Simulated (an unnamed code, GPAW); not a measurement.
# Polarisability and absorbance of two-dimensional Te2Pt

Aim: how much light one layer of Te2Pt absorbs, and at which energies. The cell is first relaxed with the unnamed code.

Main program and level: GPAW 26.7.0; DFT, RPBE, plane-wave PAW (GPAW data sets), scalar-relativistic, RPA, optical limit.

## (1) The structure

The cell holds 3 atoms: 1 Pt and 2 Te. Its edges and angles: a = 4.010 Å, b = 4.010 Å, c = 29.001 Å, α = 90.0°, β = 90.0°, γ = 120.0°. It derives from Te2Pt. One layer cut from layered Te2Pt. Vacuum lies along c. The height across the vacuum is the one that the program set for its solve, not the one typed.

## (2) Relaxation

Spectra hang on bond lengths, so the cell is first brought to its minimum.

This step: DFT, RPBE, plane-wave PAW, default files, scalar-relativistic, relaxation (unnamed code).

File input.yaml:

```yaml
crystal:
  lattice:
    - [4.0100000005, 0.0, 0.0]
    - [-2.0050000002, 3.4727618696, 0.0]
    - [0.0, 0.0, 18.6005]
  atoms:
    - { symbol: Pt, position: [0.3333333333, 0.6666666667, 0.5] }
    - { symbol: Te, position: [0.0, 0.0, 0.56990403] }
    - { symbol: Te, position: [0.6666666667, 0.3333333333, 0.43009597] }
  periodic: [true, true, false]
kpoints:
  mp_grid: { grid: [7, 7, 1] }
scf:
  occupations: { method: fermi_dirac, width: 0.05 }
hamiltonian:
  xc: rpbe
output:
  forces: true
  stress: true
relax:
  f_tol: 0.02
  max_steps: 50
  cell: {}
```

Command:

```bash
dft run input.yaml --threads 1 --pin off --max-ram 4096MiB --backend cpu --events-out ev --progress --plain --runs-dir out
```

Numbers of over 12 decimals in the logs are rounded to 6 here.

Output:

```text
Warning: crystal.periodic: the lattice vector that does not repeat stood 0.000° off the slab's normal, 18.601 Å along it as the deck builds it. The run solves the slab on a vector along the normal, 29.001 Å long, with every atom where it was (on the deck's vector they left 16.00 Å outside them, and the widest stretch free of ions among them is 1.30 Å). A fractional position that the run reports is one of the run's ce [...]
crystal.periodic: the lattice vector that does not repeat stood 0.000° off the slab's normal, 18.601 Å along it as the deck builds it. The run solves the slab on a vector along the normal, 29.001 Å long, with every atom where it was (on the deck's vector they left 16.00 Å outside them, and the widest stretch free of ions among them is 1.30 Å). A fractional position that the run reports is one of the run's cell, which [...]
Engine: dft, aarch64-unknown-linux-gnu
Pseudopotentials: kind: paw
Pseudopotential: Pt, paw, valence charge 18, recommended cutoff 420 eV (normal), Pt.paw
Pseudopotential: Te, paw, valence charge 16, recommended cutoff 420 eV (normal), Te.paw
Functional definition: RPBE
  parameter kappa = 0.804
  parameter beta = 0.066725
  exchange = rpbe_x(kappa = kappa, mu = beta*pi^2/3)
  correlation = pbe_c(beta = beta)
Crystal: 3 atoms, lattice volume = 403.861 Å³
Basis set: ecut = 420 eV, 7909 PW (Γ), exchange–correlation on 54×54×400 points (8 copies of the dense FFT grid, shifted against one another)
Bands: 30, of which v1, the nominal top of the filled ones, is band 25 counted from 1 (24 counted from 0)
Symmetry: 12 space group operations
Space group: P-3m1 (ITA 164), of the structure as read, at distance tolerance 7.4e-5 Å
k-points: 8 of 49
Non-local potential: Pt, projectors of the file, l = 0: 3, l = 1: 2, l = 2: 2, l = 3: 1
Non-local potential: Te, projectors of the file, l = 0: 2, l = 1: 2, l = 2: 2, l = 3: 2
PAW form: soft (Blöchl's): semilocal exchange-correlation on the pseudo side does not see the compensation charge
PAW frozen core: Pt, regenerated for the run's functional, and the local potential with it (the file was generated under x = pbe(κ = 0.804, μ = 0.219515), c = pbe(β = 0.066725))
PAW frozen core: Te, regenerated for the run's functional, and the local potential with it (the file was generated under x = pbe(κ = 0.804, μ = 0.219515), c = pbe(β = 0.066725))
PAW one-centre angular grid: Pt, 590 points (default); XC on 64 Gauss nodes
PAW one-centre angular grid: Te, 590 points (default); XC on 64 Gauss nodes
Initial density: superposition of atomic densities (neutral atoms: chi_scale 0, normalization atom), corrected by the library's trained network
Initial wavefunctions: pseudopotential atomic-orbital guess
Functional: x = rpbe, c = pbe(β = 0.066725)
SCF iter   1: F=—  HF=-26515.510462 eV  |F-HF|=—  |Δ(HF+E_count)|=         —  Δρ=1.21e-3  dr2=5.92e-3  ethr=1.77e-3  ⟨swp⟩=15.1  Hψ=1721  notcnv=0
preconditioner: auto → Resta (q_TF=auto, 1.926 Å⁻¹)  ε∞=2.0  [insulator: Δε(μ)=1.088 eV  Ē_g=8.588 eV  σ=0.050 eV  W_gap=1.00  n_scr=58 (ndim 8)  ℏωp=8.7 eV  f_vac=0.772  D(μ)=0.00/eV (n_scr^D=0)  ε∞_Penn≈2.0  vacuum switching on, ρ_ref=5.3e-3 e/Å³]
SCF iter   2: F=—  HF=-26515.508151 eV  |F-HF|=—  |Δ(HF+E_count)|=   2.31e-3  Δρ=5.56e-4  dr2=1.48e-3  ethr=1.18e-5  ⟨swp⟩=4.4  Hψ=736  notcnv=0  defer=1
SCF iter   3: F=—  HF=-26515.508739 eV  |F-HF|=—  |Δ(HF+E_count)|=   5.88e-4  Δρ=4.25e-4  dr2=9.20e-4  ethr=2.97e-6  ⟨swp⟩=3.2  Hψ=440  notcnv=0  defer=1
SCF iter   4: F=—  HF=-26515.508844 eV  |F-HF|=—  |Δ(HF+E_count)|=   1.05e-4  Δρ=1.13e-4  dr2=5.80e-5  ethr=1.84e-6  ⟨swp⟩=2.9  Hψ=390  notcnv=0  defer=1
SCF iter   5: F=—  HF=-26515.508863 eV  |F-HF|=—  |Δ(HF+E_count)|=   1.87e-5  Δρ=2.80e-5  dr2=3.63e-6  ethr=1.16e-7  ⟨swp⟩=3.0  Hψ=460  notcnv=0  defer=1
SCF iter   6: F=—  HF=-26515.508869 eV  |F-HF|=—  |Δ(HF+E_count)|=   6.38e-6  Δρ=6.53e-6  dr2=2.89e-7  ethr=7.27e-9  ⟨swp⟩=3.5  Hψ=532  notcnv=0  defer=1
SCF iter   7: F=-26515.508870 eV  HF=-26515.508870 eV  |F-HF|=1.15e-8  |Δ(HF+E_count)|=   2.61e-7  Δρ=9.38e-7  dr2=4.36e-9  ethr=2.00e-10  ⟨swp⟩=7.2  Hψ=1096  notcnv=0
SCF 1 converged in 7 iterations: F = -26515.508870 eV  dr2 = 4.36e-9
  greatest PAW one-centre occupation: 1.000 electrons in one spin orbital (limit 2), on the Pt atom at site 0 (counted from 0), in its partial waves of l = 0
relax step   1: F+E_penalty+E_count = -26515.50886960 eV  Δ(F+E_penalty+E_count) = +0.000e0 eV  max|allowed force component| = 1.300e0 eV/Å  Δτ_max = 0.0000 Å  P = +4.232 N/m  Ω = 403.861 Å³  fix = [c, alpha, beta]  reactions: c +0.000 N/m  (7 SCF iters, dr2 threshold 1.00e-7 eV, accepted)
Crystal: 3 atoms, lattice volume = 410.113 Å³
Basis set: ecut = 420 eV, 8065 PW (Γ), exchange–correlation on 54×54×400 points (8 copies of the dense FFT grid, shifted against one another)
Initial density: handed on by an earlier stage of this run
Initial wavefunctions: those handed on with the density
iter 1 solved again at ethr=1.34e-4 eV; its pass at ethr=3.10e-3 eV (dr2=6.70e-2 eV) is discarded
SCF iter   1: F=—  HF=-26515.578371 eV  |F-HF|=—  |Δ(HF+E_count)|=         —  Δρ=4.64e-3  dr2=6.92e-2  ethr=1.34e-4  ⟨swp⟩=2.4  Hψ=1768  notcnv=0
preconditioner: auto → Resta (q_TF=auto, 1.921 Å⁻¹)  ε∞=2.2  [insulator: Δε(μ)=0.626 eV  Ē_g=7.907 eV  σ=0.050 eV  W_gap=1.00  n_scr=58 (ndim 8)  ℏωp=8.6 eV  f_vac=0.758  D(μ)=0.01/eV (n_scr^D=0)  ε∞_Penn≈2.2  vacuum switching on, ρ_ref=4.5e-3 e/Å³]
SCF iter   2: F=—  HF=-26515.574300 eV  |F-HF|=—  |Δ(HF+E_count)|=   4.07e-3  Δρ=2.87e-3  dr2=2.87e-2  ethr=1.34e-4  ⟨swp⟩=4.2  Hψ=547  notcnv=0
SCF iter   3: F=—  HF=-26515.576088 eV  |F-HF|=—  |Δ(HF+E_count)|=   1.79e-3  Δρ=1.88e-3  dr2=2.17e-2  ethr=5.73e-5  ⟨swp⟩=2.8  Hψ=359  notcnv=0
SCF iter   4: F=—  HF=-26515.573924 eV  |F-HF|=—  |Δ(HF+E_count)|=   2.16e-3  Δρ=4.18e-4  dr2=5.96e-4  ethr=4.35e-5  ⟨swp⟩=2.9  Hψ=423  notcnv=0
SCF iter   5: F=—  HF=-26515.574048 eV  |F-HF|=—  |Δ(HF+E_count)|=   1.24e-4  Δρ=1.13e-4  dr2=4.69e-5  ethr=1.19e-6  ⟨swp⟩=3.1  Hψ=395  notcnv=0
SCF iter   6: F=—  HF=-26515.574046 eV  |F-HF|=—  |Δ(HF+E_count)|=   2.17e-6  Δρ=2.67e-5  dr2=3.22e-6  ethr=9.38e-8  ⟨swp⟩=3.1  Hψ=444  notcnv=0
SCF iter   7: F=-26515.574049 eV  HF=-26515.574049 eV  |F-HF|=8.34e-8  |Δ(HF+E_count)|=   2.80e-6  Δρ=6.24e-6  dr2=1.67e-7  ethr=6.00e-10  ⟨swp⟩=5.8  Hψ=1308  notcnv=0
SCF 2 converged in 7 iterations: F = -26515.574049 eV  dr2 = 1.67e-7
relax step   2: F+E_penalty+E_count = -26515.57404900 eV  Δ(F+E_penalty+E_count) = -6.518e-2 eV  max|allowed force component| = 8.717e-1 eV/Å  Δτ_max = 0.1950 Å  P = -1.613 N/m  Ω = 410.113 Å³  energy of the carried Pulay correction = -3.007e-4 eV  fix = [c, alpha, beta]  reactions: c -0.000 N/m  (7 SCF iters, dr2 threshold 3.00e-7 eV, accepted)
Crystal: 3 atoms, lattice volume = 413.040 Å³
Basis set: ecut = 420 eV, 8089 PW (Γ), exchange–correlation on 54×54×400 points (8 copies of the dense FFT grid, shifted against one another)
iter 1 solved again at ethr=2.93e-5 eV; its pass at ethr=3.10e-3 eV (dr2=1.46e-2 eV) is discarded
SCF iter   1: F=—  HF=-26515.662301 eV  |F-HF|=—  |Δ(HF+E_count)|=         —  Δρ=2.18e-3  dr2=1.19e-2  ethr=2.93e-5  ⟨swp⟩=3.0  Hψ=1558  notcnv=0
preconditioner: auto → Resta (q_TF=auto, 1.919 Å⁻¹)  ε∞=2.1  [insulator: Δε(μ)=0.884 eV  Ē_g=8.069 eV  σ=0.050 eV  W_gap=1.00  n_scr=58 (ndim 8)  ℏωp=8.6 eV  f_vac=0.767  D(μ)=0.00/eV (n_scr^D=0)  ε∞_Penn≈2.1  vacuum switching on, ρ_ref=4.7e-3 e/Å³]
SCF iter   2: F=—  HF=-26515.660601 eV  |F-HF|=—  |Δ(HF+E_count)|=   1.70e-3  Δρ=1.15e-3  dr2=2.46e-3  ethr=2.38e-5  ⟨swp⟩=2.8  Hψ=338  notcnv=0
SCF iter   3: F=—  HF=-26515.660981 eV  |F-HF|=—  |Δ(HF+E_count)|=   3.79e-4  Δρ=5.35e-4  dr2=2.38e-3  ethr=4.92e-6  ⟨swp⟩=3.5  Hψ=454  notcnv=0
SCF iter   4: F=—  HF=-26515.660679 eV  |F-HF|=—  |Δ(HF+E_count)|=   3.02e-4  Δρ=2.00e-4  dr2=2.49e-4  ethr=4.77e-6  ⟨swp⟩=2.6  Hψ=336  notcnv=0
SCF iter   5: F=—  HF=-26515.660629 eV  |F-HF|=—  |Δ(HF+E_count)|=   5.06e-5  Δρ=4.44e-5  dr2=6.31e-6  ethr=4.98e-7  ⟨swp⟩=3.0  Hψ=392  notcnv=0
SCF iter   6: F=—  HF=-26515.660632 eV  |F-HF|=—  |Δ(HF+E_count)|=   3.60e-6  Δρ=1.61e-5  dr2=1.67e-6  ethr=1.26e-8  ⟨swp⟩=3.4  Hψ=436  notcnv=0
SCF iter   7: F=-26515.660633 eV  HF=-26515.660633 eV  |F-HF|=1.66e-8  |Δ(HF+E_count)|=   4.74e-7  Δρ=3.21e-6  dr2=6.39e-8  ethr=6.00e-10  ⟨swp⟩=5.2  Hψ=1231  notcnv=0
SCF 3 converged in 7 iterations: F = -26515.660633 eV  dr2 = 6.39e-8
relax step   3: F+E_penalty+E_count = -26515.66063266 eV  Δ(F+E_penalty+E_count) = -8.658e-2 eV  max|allowed force component| = 1.167e-1 eV/Å  Δτ_max = 0.0917 Å  P = -0.222 N/m  Ω = 413.040 Å³  energy of the carried Pulay correction = -4.400e-4 eV  fix = [c, alpha, beta]  reactions: c -0.000 N/m  (7 SCF iters, dr2 threshold 3.00e-7 eV, accepted)
[...]
relax step   4: F+E_penalty+E_count = -26515.66200820 eV  Δ(F+E_penalty+E_count) = -1.376e-3 eV  max|allowed force component| = 1.208e-2 eV/Å  Δτ_max = 0.0140 Å  P = +0.032 N/m  Ω = 413.443 Å³  energy of the carried Pulay correction = -4.591e-4 eV  fix = [c, alpha, beta]  reactions: c +0.000 N/m  (5 SCF iters, dr2 threshold 3.00e-7 eV, accepted)
Basis set: ecut = 420 eV, 8113 PW (Γ), exchange–correlation on 60×60×400 points (8 copies of the dense FFT grid, shifted against one another)
Initial wavefunctions: pseudopotential atomic-orbital guess (no wavefunctions were taken with the density)
iter 1 solved again at ethr=2.50e-6 eV; its pass at ethr=3.10e-3 eV (dr2=1.25e-3 eV) is discarded
SCF iter   1: F=—  HF=-26515.659194 eV  |F-HF|=—  |Δ(HF+E_count)|=         —  Δρ=9.44e-5  dr2=1.52e-6  ethr=2.50e-6  ⟨swp⟩=5.0  Hψ=2332  notcnv=0
eigensolver tolerance schedule: the retry pair's looser diagonalisation over-reported the residual by 818.68 of it (diagonalisation noise at 1.94 of the residual, at the tolerance the schedule requests for it); recorded, not acted on — ethr = c·dr2/N_el stays at c = 1.0e-1
preconditioner: auto → Resta (q_TF=auto, 1.919 Å⁻¹)  ε∞=2.1  [insulator: Δε(μ)=0.940 eV  Ē_g=8.125 eV  σ=0.050 eV  W_gap=1.00  n_scr=58 (ndim 8)  ℏωp=8.6 eV  f_vac=0.767  D(μ)=0.00/eV (n_scr^D=0)  ε∞_Penn≈2.1  vacuum switching on, ρ_ref=4.8e-3 e/Å³]
SCF iter   2: F=—  HF=-26515.661394 eV  |F-HF|=—  |Δ(HF+E_count)|=   2.20e-3  Δρ=4.74e-5  dr2=6.07e-7  ethr=3.05e-9  ⟨swp⟩=5.4  Hψ=822  notcnv=0
SCF iter   3: F=—  HF=-26515.662180 eV  |F-HF|=—  |Δ(HF+E_count)|=   7.87e-4  Δρ=2.09e-5  dr2=4.48e-7  ethr=1.21e-9  ⟨swp⟩=3.4  Hψ=426  notcnv=0
SCF iter   4: F=—  HF=-26515.662372 eV  |F-HF|=—  |Δ(HF+E_count)|=   1.92e-4  Δρ=8.15e-6  dr2=3.35e-8  ethr=8.97e-10  ⟨swp⟩=3.4  Hψ=379  notcnv=0
SCF iter   5: F=—  HF=-26515.662436 eV  |F-HF|=—  |Δ(HF+E_count)|=   6.36e-5  Δρ=1.54e-6  dr2=7.70e-9  ethr=6.70e-11  ⟨swp⟩=3.6  Hψ=403  notcnv=0
SCF iter   6: F=—  HF=-26515.662442 eV  |F-HF|=—  |Δ(HF+E_count)|=   5.66e-6  Δρ=3.30e-7  dr2=1.79e-9  ethr=1.54e-11  ⟨swp⟩=3.5  Hψ=380  notcnv=0
SCF iter   7: F=—  HF=-26515.662442 eV  |F-HF|=—  |Δ(HF+E_count)|=   3.22e-7  Δρ=1.13e-7  dr2=1.10e-10  ethr=3.59e-12  ⟨swp⟩=3.0  Hψ=364  notcnv=0
SCF iter   8: F=-26515.662442 eV  HF=-26515.662442 eV  |F-HF|=8.13e-9  |Δ(HF+E_count)|=   7.36e-9  Δρ=3.25e-8  dr2=1.48e-11  ethr=1.00e-12  ⟨swp⟩=8.2  Hψ=1606  notcnv=0
SCF 5 converged in 8 iterations: F = -26515.662442 eV  dr2 = 1.48e-11
relax step   5: F+E_penalty+E_count = -26515.66244195 eV  Δ(F+E_penalty+E_count) = -4.337e-4 eV  max|allowed force component| = 1.188e-2 eV/Å  Δτ_max = 0.0000 Å  P = +0.029 N/m  Ω = 413.443 Å³  fix = [c, alpha, beta]  reactions: c +0.000 N/m  stress off target by 2.91e-2 N/m on what of the cell is left free  SCF on the basis re-selected at this cell (its energy is not comparable with the rows above)  (8 SCF iters)
basis re-selected at this cell: Δ(F+E_penalty+E_count) = -4.337e-4 eV, ΔP = -0.003 N/m vs the last step (what re-selecting the basis moved, of the pressure what is left beyond the Pulay correction that the steps carried, after the strain that the cell walked since its last selection, with what the two solves' SCF thresholds leave and, on support functions, any second-order correction that the steps lacked; it is no measure of the basis error at this ecutwfc). The dense FFT grid was sized anew with the basis: this SCF ran on 30×30×200 points, the steps before it on 27×27×200, so part of this shift can come from that change (see relax.cell in the input reference). [rest of the remark cut]
SCF converged after 8 iterations
Free energy (F): -26515.662442 eV
Harris-Foulkes:  -26515.662442 eV  (|F-HF|=8.13e-9)
Internal energy: -26515.662425 eV  (E = F + TS)
E sigma→0 (E₀):  -26515.662434 eV
Entropy (-TS):   -0.000017 eV (-0.006 meV/atom)
Fermi energy:    -4.303571 eV
--- Per-component energies (eV) ---
  E_band       = -1588.183441
  E_kinetic    = 996.813714
  E_local      = -97355.549463  (includes V_loc(G=0)·N_el)
  E_nonlocal   = -424.492012
  E_hartree    = 48375.899954
  E_xc         = -510.317944
  E_vxc        = -509.756755  (∫ρ·V_xc dr)
  E_paw        = -18810.214713  (= ΣΔE_a)
  E_vpaw       = -1046.999705  (= ΣTr[D̂ρ^β])
  E_aug_tail   = -0.000126  (compensation charges beyond the density's cutoff)
  E_ewald      = 41212.313454
  E_core_change = -0.115290  (= ΣΔE_core)
  E_smearing   = -0.000017  (= −TS)
  E_closure    = -0.000000  (closes the sum)
  Σ components = -26515.662442   (vs F -26515.662442, Δ=0.00e0)
--- Forces (eV/Å), atoms counted from 1 ---
  atom   1  Pt    -0.00000000    -0.00000000     0.00000000
  atom   2  Te    -0.00000000     0.00000000     0.01188007
  atom   3  Te     0.00000000    -0.00000000    -0.01188007
  max |Σ_I F_I| component: 3.37e-29 eV/Å
--- 2D stress c σ (N/m, compression-positive) ---
        0.029115       0.000000       0.000000
        0.000000       0.029115      -0.000000
        0.000000      -0.000000       0.000000
  P = ½ c Tr σ = 0.0291 N/m
--- Relaxed structure (4 steps of the walk, 4 accepted, 1 SCFs on fresh bases) ---
  F+E_penalty+E_count = -26515.66244195 eV   max|allowed force component| = 1.188e-2 eV/Å   (the final SCF, on the basis selected at the relaxed cell)
  cell:  # Å, volume = 413.4426 Å³
    - [4.057288, -2.9208064055475445e-11, 0]
    - [-2.028644, 3.513714, 0]
    - [0, 0, 29.00099964006]
  atoms:
    - { symbol: Pt, position: [0.333333, 0.666667, 0.320687] }
    - { symbol: Te, position: [1.90212235930881e-18, 1.774704321785349e-18, 0.368599] }
    - { symbol: Te, position: [0.666667, 0.333333, 0.272775] }
```

Run time: 30 s. Hardware: 1 thread of Arm Neoverse V1, shared host; peak memory 0.56 GiB.

With the open boundary the program solves in a cell lengthened to 29.0 Å along the normal; volumes below are of that cell.

Relaxation path:

```
step  energy less that of the first step (eV)  largest force component (eV/Å)  volume (Å³)
   1                                   0.0000                          1.3004       403.86
   2                                  -0.0652                          0.8717       410.11
   3                                  -0.1518                          0.1167       413.04
   4                                  -0.1531                          0.0121       413.44
  5*                                  -0.1536                          0.0119       413.44
```

Relaxation steps marked * repeat the geometry before them on a plane-wave basis chosen anew for their cell, so energy and pressure can jump there.

Forces are held to the 12 operations that the run works with; a distortion that breaks them can't arise in this run.

```
cell as run  before  after  change
      a (Å)   4.010  4.057  +1.2 %
      b (Å)   4.010  4.057  +1.2 %
```

The atoms that moved most (Å, along periodic axes as changes of fractional coordinates times the final cell, across vacuum about the mean position):

```
atom     dx     dy      dz  length
 Te2  0.000  0.000   0.089   0.089
 Te3  0.000  0.000  -0.089   0.089
```

The relaxed structure:

```
Pt Te
1.0
     4.05729    0.00000    0.00000
    -2.02864    3.51371    0.00000
     0.00000    0.00000   29.00100
Pt Te
1 2
Direct
  0.33333 0.66667 0.32069
  0.00000 0.00000 0.36860
  0.66667 0.33333 0.27278
```

The relaxation ends with a largest force component of 0.012 eV/Å.

[end of part 1 of 2]

[Machine, clock and banner lines and Python warnings are left out of the logs.]

[Logs are printed without paths, hosts, clocks, repeated set-up lines and the standing remarks that a program may print on its own settings, such as how far it seeks lower states.]

[Hosts, paths, dates, database ids (printed as entryN), source tags and the programs' standing remarks are cut or masked in the printed files.]
